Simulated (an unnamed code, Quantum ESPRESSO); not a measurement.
# GaP (F-43m): zone-centre phonons, part 2 of 3

Aim: the zone-centre modes of GaP (F-43m).

Quantum ESPRESSO 7.5; DFT PBE, scalar-relativistic, plane waves, JTH PAW pseudopotentials.

So far, gap on the k-mesh (eV): step 2 (a first look) 1.65; step 3 (relaxation) 1.58. The relaxed cell has a = 5.505 Å (conventional setting).

### 5. Zone-centre response

At q = 0 one unit cell holds all displacements; symmetry groups them into irreducible representations that are solved one by one. The response to a field gives ε∞ and the Born charges, which polar modes need.

ph.in reads:

```
phonons
&INPUTPH
  prefix = 'x'
  outdir = './tmp'
  fildyn = 'g.dyn'
  tr2_ph = 1.0d-18
  epsil  = .true.
/
0.000000000 0.000000000 0.000000000
```

Started as:

```console
OMP_NUM_THREADS=1 mpirun -n 4 ph.x -nk 4 -in ph.in > ph.out
```

The log of the run:

```text
[banners, grids, parts of the stress and lines that vanish by symmetry left out]
[banner, memory and clock lines left out]
Program PHONON v.7.5

     ./tmp/x.save/

     file Ga.upf: wavefunction(s)  0S 4P 0P 3D 0D renormalized
     file P.upf: wavefunction(s)  0S 0P renormalized

     IMPORTANT: XC functional enforced from input :
     Exchange-correlation= PBE
                           (   1   4   3   4   0   0   0)
     Any further DFT definition will be discarded
     Please, verify this is what you really want

     G-vector sticks info

     Check: negative core charge=   -0.000002

     negative rho (up, down):  7.656E-04 0.000E+00
     Reading collected, re-writing distributed wavefunctions in ./tmp/

     Number and degeneracy of irreps per q-point
       N         xq(1)         xq(2)         xq(3)   N irreps
       1   0.000000000   0.000000000   0.000000000       2
        3   3

     Calculation of q =    0.0000000   0.0000000   0.0000000

     phonons

     bravais-lattice index     =            2
     lattice parameter (alat)  =      10.4028  a.u.
     unit-cell volume          =     281.4455 (a.u.)^3
     number of atoms/cell      =            2
     number of atomic types    =            2
     kinetic-energy cut-off    =      50.0000  Ry
     charge density cut-off    =     250.0000  Ry
     convergence threshold     =      1.0E-18
     beta                      =       0.7000
     number of iterations used =            4
     Exchange-correlation= PBE
                           (   1   4   3   4   0   0   0)

     celldm(1)=   10.40283  celldm(2)=    0.00000  celldm(3)=    0.00000
     celldm(4)=    0.00000  celldm(5)=    0.00000  celldm(6)=    0.00000

     crystal axes: (cart. coord. in units of alat)
               a(1) = ( -0.5000  0.0000  0.5000 )
               a(2) = (  0.0000  0.5000  0.5000 )
               a(3) = ( -0.5000  0.5000  0.0000 )

     reciprocal axes: (cart. coord. in units 2 pi/alat)
               b(1) = ( -1.0000 -1.0000  1.0000 )
               b(2) = (  1.0000  1.0000  1.0000 )
               b(3) = ( -1.0000  1.0000 -1.0000 )

     Atoms inside the unit cell:

     Cartesian axes

     site n.  atom      mass           positions (alat units)
        1  Ga     69.7230   tau(    1) = (    0.00000    0.00000    0.00000  )
        2  P      30.9738   tau(    2) = (   -0.25000    0.25000    0.25000  )

     Computing dynamical matrix for
                    q = (   0.0000000   0.0000000   0.0000000 )

     25 Sym.Ops. (with q -> -q+G )

     G cutoff =  685.3039  (  18883 G-vectors)     FFT grid: ( 40, 40, 40)
     G cutoff =  548.2431  (  13539 G-vectors)  smooth grid: ( 36, 36, 36)
     number of k points=    29
                       cart. coord. in units 2pi/alat
        k(    1) = (   0.0000000   0.0000000   0.0000000), wk =   0.0039062
        k(    2) = (  -0.1250000   0.1250000  -0.1250000), wk =   0.0312500
        k(    3) = (  -0.2500000   0.2500000  -0.2500000), wk =   0.0312500
        [... further k-points left out ...]

     PseudoPot. # 1 for Ga read from file:
     ./pseudo/Ga.upf
     Pseudo is Projector augmented-wave + core cor, Zval = 13.0
     Shape of augmentation charge: BESSEL
     Using radial grid of 1052 points,  6 beta functions with:
                l(1) =   0
                l(2) =   0
                l(3) =   1
                l(4) =   1
                l(5) =   2
                l(6) =   2
     Q(r) pseudized with 0 coefficients

     PseudoPot. # 2 for P  read from file:
     ./pseudo/P.upf
     Pseudo is Projector augmented-wave + core cor, Zval =  5.0
     Shape of augmentation charge: SINC**2
     Using radial grid of  994 points,  4 beta functions with:
                l(1) =   0
                l(2) =   0
                l(3) =   1
                l(4) =   1
     Q(r) pseudized with 0 coefficients

     Mode symmetry, T_d (-43m)  point group:

     Electric field:
     Dielectric constant
     Born effective charges as d Force / d E

     Atomic displacements:
     There are    2 irreducible representations

     Representation     1      3 modes -  To be done

     Representation     2      3 modes -  To be done

     Alpha used in Ewald sum =   2.5000

     negative rho (up, down):  7.656E-04 0.000E+00

     Electric Fields Calculation

      thresh= 1.000E-02 alpha_mix =  0.700 |ddv_scf|^2 =  1.070E-07

      thresh= 3.271E-05 alpha_mix =  0.700 |ddv_scf|^2 =  1.095E-08

      thresh= 1.046E-05 alpha_mix =  0.700 |ddv_scf|^2 =  5.211E-10

      thresh= 2.283E-06 alpha_mix =  0.700 |ddv_scf|^2 =  5.168E-12

      thresh= 2.273E-07 alpha_mix =  0.700 |ddv_scf|^2 =  9.139E-14

      thresh= 3.023E-08 alpha_mix =  0.700 |ddv_scf|^2 =  1.826E-15

      thresh= 4.273E-09 alpha_mix =  0.700 |ddv_scf|^2 =  1.057E-16

      thresh= 1.028E-09 alpha_mix =  0.700 |ddv_scf|^2 =  9.985E-19

     End of electric fields calculation

          Dielectric constant in cartesian axis

          (      11.626315438       0.000000000       0.000000000 )
          (       0.000000000      11.626315438      -0.000000000 )
          (       0.000000000      -0.000000000      11.626315438 )

          Effective charges (d Force / dE) in cartesian axis without acoustic sum rule applied (asr)

           atom    1  Ga    Mean Z*:        2.20398
      Ex  (        2.20398       -0.00000        0.00000 )
      Ey  (       -0.00000        2.20398       -0.00000 )
      Ez  (       -0.00000       -0.00000        2.20398 )
           atom    2  P     Mean Z*:       -2.32172
      Ex  (       -2.32172        0.00000       -0.00000 )
      Ey  (        0.00000       -2.32172       -0.00000 )
      Ez  (       -0.00000       -0.00000       -2.32172 )

          Effective charges Sum: Mean:       -0.11774
             -0.11774       -0.00000       -0.00000
             -0.00000       -0.11774       -0.00000
             -0.00000       -0.00000       -0.11774

          Effective charges (d Force / dE) in cartesian axis with asr applied:
           atom    1  Ga    Mean Z*:        2.26285
      E*x (        2.26285       -0.00000        0.00000 )
      E*y (       -0.00000        2.26285        0.00000 )
      E*z (        0.00000       -0.00000        2.26285 )
           atom    2  P     Mean Z*:       -2.26285
      E*x (       -2.26285        0.00000       -0.00000 )
      E*y (        0.00000       -2.26285       -0.00000 )
      E*z (       -0.00000        0.00000       -2.26285 )

     Representation #   1 modes #   1   2   3

     Self-consistent Calculation

      thresh= 1.000E-02 alpha_mix =  0.700 |ddv_scf|^2 =  5.661E-08

      thresh= 2.379E-05 alpha_mix =  0.700 |ddv_scf|^2 =  3.899E-09

      thresh= 6.244E-06 alpha_mix =  0.700 |ddv_scf|^2 =  6.522E-11

      thresh= 8.076E-07 alpha_mix =  0.700 |ddv_scf|^2 =  3.925E-13

      thresh= 6.265E-08 alpha_mix =  0.700 |ddv_scf|^2 =  1.777E-14

      thresh= 1.333E-08 alpha_mix =  0.700 |ddv_scf|^2 =  1.712E-16

[...]
End of self-consistent calculation

     Convergence has been achieved

     Representation #   2 modes #   4   5   6

     Self-consistent Calculation

[...]
thresh= 1.841E-05 alpha_mix =  0.700 |ddv_scf|^2 =  1.316E-09

      thresh= 3.628E-06 alpha_mix =  0.700 |ddv_scf|^2 =  4.156E-11

      thresh= 6.447E-07 alpha_mix =  0.700 |ddv_scf|^2 =  2.808E-12

      thresh= 1.676E-07 alpha_mix =  0.700 |ddv_scf|^2 =  2.454E-14

      thresh= 1.567E-08 alpha_mix =  0.700 |ddv_scf|^2 =  1.912E-15

      thresh= 4.372E-09 alpha_mix =  0.700 |ddv_scf|^2 =  3.193E-17

      thresh= 5.651E-10 alpha_mix =  0.700 |ddv_scf|^2 =  3.606E-19

     End of self-consistent calculation

     Convergence has been achieved

     Number of q in the star =    1
     List of q in the star:
          1   0.000000000   0.000000000   0.000000000

          Dielectric constant in cartesian axis

          (      11.626315438       0.000000000       0.000000000 )
          (       0.000000000      11.626315438      -0.000000000 )
          (       0.000000000      -0.000000000      11.626315438 )

          Effective charges (d Force / dE) in cartesian axis without acoustic sum rule applied (asr)

           atom    1  Ga    Mean Z*:        2.20398
      Ex  (        2.20398       -0.00000        0.00000 )
      Ey  (       -0.00000        2.20398       -0.00000 )
      Ez  (       -0.00000       -0.00000        2.20398 )
           atom    2  P     Mean Z*:       -2.32172
      Ex  (       -2.32172        0.00000       -0.00000 )
      Ey  (        0.00000       -2.32172       -0.00000 )
      Ez  (       -0.00000       -0.00000       -2.32172 )

          Effective charges Sum: Mean:       -0.11774
             -0.11774       -0.00000       -0.00000
             -0.00000       -0.11774       -0.00000
             -0.00000       -0.00000       -0.11774

          Effective charges (d Force / dE) in cartesian axis with asr applied:
           atom    1  Ga    Mean Z*:        2.26285
      E*x (        2.26285       -0.00000        0.00000 )
      E*y (       -0.00000        2.26285        0.00000 )
      E*z (        0.00000       -0.00000        2.26285 )
           atom    2  P     Mean Z*:       -2.26285
      E*x (       -2.26285        0.00000       -0.00000 )
      E*y (        0.00000       -2.26285       -0.00000 )
      E*z (       -0.00000        0.00000       -2.26285 )

     Diagonalizing the dynamical matrix

     q = (    0.000000000   0.000000000   0.000000000 )

 **************************************************************************
     freq (    1) =       0.209817 [THz] =       6.998751 [cm-1]
     freq (    2) =       0.209817 [THz] =       6.998751 [cm-1]
     freq (    3) =       0.209817 [THz] =       6.998751 [cm-1]
     freq (    4) =      10.339890 [THz] =     344.901590 [cm-1]
     freq (    5) =      10.339890 [THz] =     344.901590 [cm-1]
     freq (    6) =      10.339890 [THz] =     344.901590 [cm-1]
 **************************************************************************

     Mode symmetry, T_d (-43m)  point group:

     freq (   1-   3) =          7.0  [cm-1]   --> T_2  G_15 P_4   I+R
     freq (   4-   6) =        344.9  [cm-1]   --> T_2  G_15 P_4   I+R
```

Read from the output:

```
miss of the charge sum rule                                       : 0.1177 e
largest acoustic frequency at the zone centre before the sum rule : 7 cm⁻¹
highest optical zone-centre mode (no LO-TO term)                  : 344.9 cm⁻¹
lowest optical zone-centre mode                                   : 344.9 cm⁻¹
mean high-frequency dielectric constant                           : 11.63
largest Born charge in size (third of the trace)                  : 2.322 e
```

Optical modes; normalised displacements of the dynamical-matrix file. Modes at Γ, with each element's share of the kinetic energy:

```tsv
mode	frequency (cm⁻¹)	symmetry	Ga %	P %
1	344.9	T2	31	69
2	344.9	T2	31	69
3	344.9	T2	31	69
```

Displacements in mode 1 (344.9 cm⁻¹), the largest set to 1:
```
Ga1 -0.44  0.03 -0.36
P2   1.00 -0.07  0.81
```

Born charge (rows field, columns displacement), before the sum rule (e), principal values of the symmetric part by kind of site:

```tsv
atom	atoms with these values	low	middle	high	mean
Ga1	1	2.20	2.20	2.20	2.20
P2	1	-2.32	-2.32	-2.32	-2.32
```

In full for P2:

```
-2.32  0.00  0.00
 0.00 -2.32  0.00
 0.00  0.00 -2.32
```

High-frequency dielectric tensor:

```
11.63  0.00  0.00
 0.00 11.63  0.00
 0.00  0.00 11.63
```

The acoustic modes at Γ come out as far as 7.0 cm⁻¹ from zero, where they should vanish, a small numerical error; the Born charges miss their sum rule by 0.12 e, too much: mesh or cutoff is short for the field response.

### 6. Zone-centre analysis

A rigid shift of the crystal must cost nothing, but grids and finite bases break this; the acoustic sum rule is imposed before the matrix is diagonalised again. With Born charges the intensities follow, and the static dielectric tensor.

dynmat.in reads:

```
&INPUT
  fildyn = 'g.dyn'
  asr    = 'simple'
  lperm  = .true.
/
```

Started as:

```console
dynmat.x -in dynmat.in > dynmat.out
```

The log of the run:

```text
[banner, memory and clock lines left out]
Program DYNMAT v.7.5

     Reading Dynamical Matrix from file g.dyn
     ...Force constants read
     ...epsilon and Z* read
     A direction for q was not specified:TO-LO splitting will be absent

     Polarizability (A^3 units)
     multiply by 0.220162 for Clausius-Mossotti correction
        35.267170    0.000000    0.000000
         0.000000   35.267170   -0.000000
         0.000000   -0.000000   35.267170

     IR activities are in (D/A)^2/amu units

# mode   [cm-1]    [THz]      IR
    1     -0.00   -0.0000    0.0000
    2      0.00    0.0000    0.0000
    3      0.00    0.0000    0.0000
    4    344.85   10.3383    5.5084
    5    344.85   10.3383    5.5084
    6    344.85   10.3383    5.5084

Electronic dielectric permittivity tensor (relative, adimensional)
        11.626315    0.000000    0.000000
         0.000000   11.626315   -0.000000
         0.000000   -0.000000   11.626315

 ... with zone-center polar mode contributions
        13.995113    0.000000    0.000000
         0.000000   13.995113    0.000000
         0.000000    0.000000   13.995113
```

This step gave:

```
mean static dielectric constant : 14.00
```

Zone-centre frequencies as printed; negative means imaginary. Modes:

```tsv
mode	frequency (cm⁻¹)
1	0
2	0
3	0
4	344.9
5	344.9
6	344.9
```

Degenerate modes summed, no LO-TO term. Infrared lines, with heights relative to the strongest:

```tsv
position (cm⁻¹)	lines merged	label	IR intensity, relative
345	3	T2	100
```

Static dielectric tensor (ions relaxed, fixed cell):

```
14.00  0.00  0.00
 0.00 14.00  0.00
 0.00  0.00 14.00
```

The rule moves no optical mode by more than 0.1 cm⁻¹.

### 7. Sum rules set otherwise: a sum rule for molecules or wires on a crystal

This rule also removes rotations, which suits molecules and not a crystal; it is tried to see the harm.

dynmat.in reads:

```
&INPUT
  fildyn = 'g.dyn'
  asr    = 'zero-dim'
  lperm  = .true.
/
```

Started as:

```console
dynmat.x -in dynmat.in > dynmat.out
```

The log of the run:

```text
[banner, memory and clock lines left out]
Program DYNMAT v.7.5

     Reading Dynamical Matrix from file g.dyn
     ...Force constants read
     ...epsilon and Z* read
     Acoustic Sum Rule: || Z*(ASR) - Z*(orig)|| =    4.528005E+00
     Acoustic Sum Rule: ||dyn(ASR) - dyn(orig)||=    5.462427E-01
     A direction for q was not specified:TO-LO splitting will be absent

     Polarizability (A^3 units)
     multiply by 0.220162 for Clausius-Mossotti correction
        35.267170    0.000000    0.000000
         0.000000   35.267170   -0.000000
         0.000000   -0.000000   35.267170

     IR activities are in (D/A)^2/amu units

# mode   [cm-1]    [THz]      IR
    1     -0.00   -0.0000    0.0000
    2     -0.00   -0.0000    0.0000
    3      0.00    0.0000    0.0000
    4      0.00    0.0000    0.0000
    5      0.00    0.0000    0.0000
    6    344.93   10.3408    5.5084

Electronic dielectric permittivity tensor (relative, adimensional)
        11.626315    0.000000    0.000000
         0.000000   11.626315   -0.000000
         0.000000   -0.000000   11.626315

 ... with zone-center polar mode contributions
        12.415533   -0.789218   -0.789218
        -0.789218   12.415533    0.789218
        -0.789218    0.789218   12.415533
```

The program raised no error, yet the settings are not those of a careful run.

The fault: a sum rule for molecules or wires on a crystal; 2 optical modes are projected out to zero frequency, as if they were rotations, and the static dielectric tensor is spoilt.

For a crystal the rule has to be 'simple' or 'crystal'.

Zone-centre frequencies as printed; negative means imaginary. Modes:

```tsv
mode	frequency (cm⁻¹)
1	0
2	0
3	0
4	0
5	0
6	344.9
```

### 8. Sum rules set otherwise (asr crystal)

The rule can be imposed in more than one way; the choices should agree where the raw error is small.

dynmat.in reads:

```
&INPUT
  fildyn = 'g.dyn'
  asr    = 'crystal'
  lperm  = .true.
/
```

Started as:

```console
dynmat.x -in dynmat.in > dynmat.out
```

The log of the run:

```text
[banner, memory and clock lines left out]
Program DYNMAT v.7.5

     Reading Dynamical Matrix from file g.dyn
     ...Force constants read
     ...epsilon and Z* read
     Acoustic Sum Rule: || Z*(ASR) - Z*(orig)|| =    1.442016E-01
     Acoustic Sum Rule: ||dyn(ASR) - dyn(orig)||=    4.389977E-04
     A direction for q was not specified:TO-LO splitting will be absent

     Polarizability (A^3 units)
     multiply by 0.220162 for Clausius-Mossotti correction
        35.267170    0.000000    0.000000
         0.000000   35.267170   -0.000000
         0.000000   -0.000000   35.267170

     IR activities are in (D/A)^2/amu units

# mode   [cm-1]    [THz]      IR
    1      0.00    0.0000    0.0000
    2      0.00    0.0000    0.0000
    3      0.00    0.0000    0.0000
    4    344.93   10.3408    5.5084
    5    344.93   10.3408    5.5084
    6    344.93   10.3408    5.5084

Electronic dielectric permittivity tensor (relative, adimensional)
        11.626315    0.000000    0.000000
         0.000000   11.626315   -0.000000
         0.000000   -0.000000   11.626315

 ... with zone-center polar mode contributions
        13.993968    0.000000    0.000000
         0.000000   13.993968    0.000000
         0.000000    0.000000   13.993968
```

Numbers from this step:

```yaml
mean_static_dielectric_constant: 13.99
```

Zone-centre frequencies as printed; negative means imaginary. Modes:

```tsv
mode	frequency (cm⁻¹)
1	0
2	0
3	0
4	344.9
5	344.9
6	344.9
```

Against the first rule no mode moves by more than 0.1 cm⁻¹.

### 9. The LO-TO splitting (1 0 0)

A longitudinal polar mode sets up a macroscopic field that stiffens it; the term hangs on the direction from which q goes to zero.

dynmat.in reads:

```
&INPUT
  fildyn = 'g.dyn'
  asr    = 'simple'
  q(1)   = 1.0
  q(2)   = 0.0
  q(3)   = 0.0
/
```

Started as:

```console
dynmat.x -in dynmat.in > dynmat.out
```

The log of the run:

```text
[banner, memory and clock lines left out]
Program DYNMAT v.7.5

     Reading Dynamical Matrix from file g.dyn
     ...Force constants read
     ...epsilon and Z* read

     Polarizability (A^3 units)
     multiply by 0.220162 for Clausius-Mossotti correction
        35.267170    0.000000    0.000000
         0.000000   35.267170   -0.000000
         0.000000   -0.000000   35.267170

     IR activities are in (D/A)^2/amu units

# mode   [cm-1]    [THz]      IR
    1      0.00    0.0000    0.0000
    2      0.00    0.0000    0.0000
    3      0.00    0.0000    0.0000
    4    344.85   10.3383    5.5084
    5    344.85   10.3383    5.5084
    6    378.35   11.3427    5.5084
```

This step gave:

```yaml
highest_mode_moved_by_the_lo_to_term: 378.4 cm⁻¹
```

Zone-centre frequencies as printed; negative means imaginary. Modes:

```tsv
mode	frequency (cm⁻¹)
1	0
2	0
3	0
4	344.9
5	344.9
6	378.4
```

The field moves one mode, from 345 to 378 cm⁻¹; the others stay.

(Continued in part 3 of 3.)

[Host names and launcher messages were left out of these logs when they were recorded.]

[Logs are printed without paths, hosts, clocks, repeated set-up lines and the standing remarks that a program may print on its own settings, such as how far it seeks lower states.]

[Hosts, paths, dates, database ids (printed as entryN), source tags and the programs' standing remarks are cut or masked in the printed files.]
